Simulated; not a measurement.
# How many bands does the GW gap of CuCl (Nantokite) need?, part 2 of 2

How do accuracy and time trade against each other in G0W0 on CuCl (Nantokite)?

G0W0 on PBE, plane waves, PAW; PAW set soft_1. Known limits of the many-body steps: not at the basis limit; d shell near the gap, gap tends to lie low; coarse k mesh.

So far. Step 4 (253 empty bands, screening to 200 eV): Against the run with 6×6×6 mesh, 117 empty bands, screening to 120 eV, PAW set soft_1 files, the gap moves by −0.05 eV.

The database entry behind the starting cell differs from later determinations by our own check (0.1 to 0.3 % short, probably kX units), so it need not match the best structure at ambient conditions.

In doubt: one-shot GW on d or f shells is unsure (steps 2, 3, 4, 5, 6, 7), so the values of those runs are not to be relied on.

**5. Changing the k mesh: 4×4×4 mesh, 117 empty bands, screening to 120 eV, PAW set soft_1 files**

Only the mesh changes. It samples the long-range screening, which converges on its own terms. Bands and cutoff differ from the step before, so it is read against an earlier run that matches them.

The input, input.yaml:

```yaml
crystal:
  lattice:
    - [0.0, 2.70285, 2.70285]
    - [2.70285, 0.0, 2.70285]
    - [2.70285, 2.70285, 0.0]
  atoms:
    - { symbol: Cu, position: [0.0, 0.0, 0.0] }
    - { symbol: Cl, position: [0.25, 0.25, 0.25] }
kpoints:
  mp_grid: { grid: [4, 4, 4] }
hamiltonian:
  xc: pbe
  pseudopotentials: { kind: paw, paw: { folder: soft_1 } }
scf:
  occupations: { method: fixed }
gw:
  n_empty_bands: 117
  ecut_chi: 120
  qp_bands: [v2, c2]
  qp_kpoints: band_edges
  screening: { model: contour_deformation }
```

Command:

```sh
$ dft run input.yaml --threads 3 --pin off --max-ram 92160MiB --backend cuda --events-out ev --progress --plain --runs-dir out --devices 1 --max-vram 13GiB
```

Numbers of over 12 decimals in the logs are rounded to 6 here.

What it wrote:

```text
GPUs: using 1 of 1 available (devices: 1).
[...]
GPU FFT provider: cuFFT
GPU libraries: cuBLAS 13.8.2, cuFFT 12.4.0, cuSOLVER 12.3.4
Crystal: 2 atoms, lattice volume = 39.491 Å³
Basis set: ecut = 420 eV, 749 PW (Γ)
Bands: 17, of which v1, the nominal top of the filled ones, is band 13 counted from 1 (12 counted from 0)
Symmetry: 24 space group operations
[...]
k-points: 8 of 64 (time reversal used)
[...]
6    15     11.7412   -10.8976    -4.4116   -15.7530  0.6624    12.2589    12.1850  root
     7    12      6.1833   -46.1823     9.2200   -36.4493  0.5788     5.5452     5.6703  root ?
     7    13      6.5155   -44.6481     8.5791   -35.5554  0.5911     5.8744     6.0018  root ?
     7    14     12.3384   -10.5477    -3.7371   -14.4885  0.6634    12.5511    12.5420  root
     7    15     12.5049    -9.6989    -5.4432   -15.6656  0.6514    13.1860    13.0284  root ?
[key lines of the parts left out:]
SCF converged after 10 iterations
Free energy (F): -7705.424478 eV
Fermi energy:    7.305731 eV
```

Elapsed: 16 s, on 1 × NVIDIA H100 80GB HBM3 (shared by 6 runs) with 3 threads of AMD EPYC 7R13 (Zen 3), shared host; peak memory 1 GiB; 10 s of CPU time.

This step gave:

```yaml
bands_summed: 130
rpa_eps_infinity_on_this_mesh_eigenvalues: 13.29, 13.29, 13.29
plane_waves_in_the_screening_matrix: 113
g0w0_gap_on_the_mesh: 1.216 eV
k_of_the_valence_top: 0, 0, 0
k_of_the_conduction_bottom: 0, 0, 0
starting_gap_on_the_mesh: 0.5360 eV
least_direct_g0w0_gap_on_the_computed_points: 1.216 eV
```

Against the run with 6×6×6 mesh, 117 empty bands, screening to 120 eV, PAW set soft_1 files, the gap moves by −0.44 eV.

**6. Changing the frequency model: 6×6×6 mesh, 117 empty bands, screening to 120 eV, plasmon pole, PAW set soft_1 files**

A plasmon pole stands in for the full frequency dependence of the screening; this run shows what that costs in accuracy.

Edit input.yaml of step 5 so:

```diff
@@ -9,3 +9,3 @@
 kpoints:
-  mp_grid: { grid: [4, 4, 4] }
+  mp_grid: { grid: [6, 6, 6] }
 hamiltonian:
@@ -20,2 +20,2 @@
   qp_kpoints: band_edges
-  screening: { model: contour_deformation }
+  screening: { model: godby_needs }
```

What it wrote:

```text
GPUs: using 1 of 1 available (devices: 1).
[...]
GPU FFT provider: cuFFT
GPU libraries: cuBLAS 13.8.2, cuFFT 12.4.0, cuSOLVER 12.3.4
Crystal: 2 atoms, lattice volume = 39.491 Å³
Basis set: ecut = 420 eV, 749 PW (Γ)
Bands: 17, of which v1, the nominal top of the filled ones, is band 13 counted from 1 (12 counted from 0)
Symmetry: 24 space group operations
[...]
k-points: 16 of 216 (time reversal used)
[...]
1    15     13.4527    -6.7728    -4.5874   -11.9120  0.8150    14.0064    14.0044  root
[...]
12    12      6.1874   -44.2505     8.4182   -34.9663  0.7342     5.3147     5.3215  root
    12    13      6.1874   -44.2505     8.4182   -34.9663  0.7342     5.3147     5.3215  root
    12    14     10.7171   -10.8876    -3.1396   -14.2602  0.8163    10.9503    10.9499  root
    12    15     11.7349   -10.9217    -4.1071   -15.7500  0.8078    12.4593    12.4562  root
[key lines of the parts left out:]
SCF converged after 9 iterations
Free energy (F): -7705.437389 eV
Fermi energy:    7.295046 eV
```

Wall time 22 s (1 × NVIDIA H100 80GB HBM3 (shared by 6 runs) with 3 threads); peak memory 1.2 GiB; 22 s of CPU time.

Numbers from this step:

```
bands summed                                 : 130
plasmon-pole fit frequency                   : 30.13 eV
RPA ε∞ on this mesh (eigenvalues)            : 7.183, 7.183, 7.183
plane waves in the screening matrix          : 113
G0W0 gap on the mesh                         : 1.520 eV
k of the valence top                         : 0, 0, 0
k of the conduction bottom                   : 0, 0, 0
starting gap on the mesh                     : 0.5408 eV
least direct G0W0 gap on the computed points : 1.520 eV
```

Against the run with 6×6×6 mesh, 117 empty bands, screening to 120 eV, PAW set soft_1 files, the gap moves by −0.14 eV.

**7. Changing the files: 6×6×6 mesh, 117 empty bands, screening to 120 eV, hard PAW files**

Other atomic data (hard PAW) test the pseudisation: the cutoff goes from 420 to 700 eV, with the same valence electrons.

This step: G0W0 on PBE, plane waves, PAW.

input.yaml, the sections that differ from step 6:

```yaml
hamiltonian:
  xc: pbe
  pseudopotentials: { kind: paw, source: dft }
gw:
  n_empty_bands: 117
  ecut_chi: 120
  qp_bands: [v2, c2]
  qp_kpoints: band_edges
  screening: { model: contour_deformation }
# crystal, kpoints, scf: as in step 6
```

What it wrote:

```text
GPUs: using 1 of 1 available (devices: 1).
[...]
GPU FFT provider: cuFFT
GPU libraries: cuBLAS 13.8.2, cuFFT 12.4.0, cuSOLVER 12.3.4
Crystal: 2 atoms, lattice volume = 39.491 Å³
Basis set: ecut = 700 eV, 1639 PW (Γ)
Bands: 17, of which v1, the nominal top of the filled ones, is band 13 counted from 1 (12 counted from 0)
Symmetry: 24 space group operations
[...]
k-points: 16 of 216 (time reversal used)
[...]
9    15     12.1296    -9.3371    -4.2184   -14.3471  0.7129    12.7465    12.9214  root ?
    12    12      6.4614   -44.2462     8.3962   -34.9575  0.6160     5.7091     5.5688  root ?
    12    13      6.4614   -44.2462     8.3962   -34.9575  0.6160     5.7091     5.5688  root ?
    12    14     10.9926   -10.8712    -3.1559   -14.2473  0.7238    11.2219    11.2128  root
    12    15     12.0124   -10.9130    -4.0187   -15.7432  0.7097    12.6477    12.8239  root ?
[key lines of the parts left out:]
SCF converged after 10 iterations
Free energy (F): -7705.236890 eV
Fermi energy:    7.568055 eV
```

The job ended after 19 s (1 × NVIDIA H100 80GB HBM3 (shared by 6 runs) with 3 threads; peak memory 1.2 GiB).

Numbers from this step:

- bands summed: 130
- RPA ε∞ on this mesh (eigenvalues): 7.140, 7.140, 7.140
- plane waves in the screening matrix: 113
- G0W0 gap on the mesh: 1.677 eV
- k of the valence top: 0, 0, 0
- k of the conduction bottom: 0, 0, 0
- starting gap on the mesh: 0.5434 eV
- least direct G0W0 gap on the computed points: 1.677 eV

Against the run with 6×6×6 mesh, 117 empty bands, screening to 120 eV, PAW set soft_1 files, the gap moves by +0.019 eV.

**8. Convergence and cost**

Times are wall times on 1 × NVIDIA H100 80GB HBM3 (shared by 6 runs) with 3 threads of AMD EPYC 7R13 (Zen 3), shared host, good to a factor of about two.

```
 mesh           files            frequency  bands summed  cutoff (eV)  start (eV)  G0W0 (eV)  time  host memory (GiB)
6×6×6  PAW set soft_1  contour deformation            54           60       0.541      2.021  10 s               0.98
6×6×6  PAW set soft_1  contour deformation           130          120       0.541      1.657  20 s                1.1
6×6×6  PAW set soft_1  contour deformation           266          200       0.541      1.608  24 s                1.3
4×4×4  PAW set soft_1  contour deformation           130          120       0.536      1.216  16 s                1.0
6×6×6  PAW set soft_1         plasmon pole           130          120       0.541      1.520  22 s                1.2
6×6×6        hard PAW  contour deformation           130          120       0.543      1.677  19 s                1.2
```

The parts of the quasiparticle energy at the two band edges (eV; QP = start + Σx + Σc − Vxc):

```
      run               edge  start      Σx     Σc     Vxc     Z    QP
 54 bands        valence top   7.29  -42.01   6.73  -34.21  0.65  6.23
 54 bands  conduction bottom   7.84   -7.45  -3.89  -11.76  0.74  8.25
130 bands        valence top   7.29  -42.01   6.95  -34.21  0.65  6.46
130 bands  conduction bottom   7.84   -7.45  -4.03  -11.76  0.73  8.11
266 bands        valence top   7.29  -42.01   6.91  -34.21  0.65  6.41
266 bands  conduction bottom   7.84   -7.45  -4.12  -11.76  0.73  8.02
```

**9. Summary of results**

```json
{
 "54 bands, 60 eV": "2.021 eV",
 "130 bands, 120 eV": "1.657 eV",
 "266 bands, 200 eV": "1.608 eV",
 "mesh and start": "6×6×6, PBE"
}
```

**Reading.** From 54 to 266 bands the gap moves by −0.41 eV while the time grows 2.4-fold. Σc changes by +0.18 eV at the valence top and −0.23 eV at the conduction bottom, so both edges matter. On the 4×4×4 mesh in place of 6×6×6 the gap differs by −0.44 eV, of which −0.005 eV is already in the start. The plasmon-pole model gives −0.14 eV against contour deformation, 12 % of the correction, and saved no time in this program. Hard PAW files move the gap by +0.02 eV at equal bands and cutoff, +0.003 eV of it in the start. The 6×6×6 mesh is coarse for this cell (its supercell is 23 Å along the shortest edge). The RPA ε∞ on it, from the PBE start, is 7.16; such meshes misread the long-range screening, most where the gap is narrow. A d shell, filled or nearly so, lies near the gap. One-shot GW converges very slowly in bands there, not always from below, and on a semilocal start the gap tends to come out low; starts rich in exact exchange can overshoot instead. The program marks a band-edge row as in doubt, so the gap is less sure than its digits.

[Paths, hosts, dates, memory and timing lines, banners, echoed tables and standing remarks are left out of the program output.]

[Logs are printed without paths, hosts, clocks, repeated set-up lines and the standing remarks that a program may print on its own settings, such as how far it seeks lower states.]

[Runs of the session that timed out or met a known fault of the program may be left out.]

[Cells called generated may have been cut or substituted from an entry of the Crystallography Open Database or the Materials Project.]

[Hosts, paths, dates, database ids (printed as entryN), source tags and the programs' standing remarks are cut or masked in the printed files.]
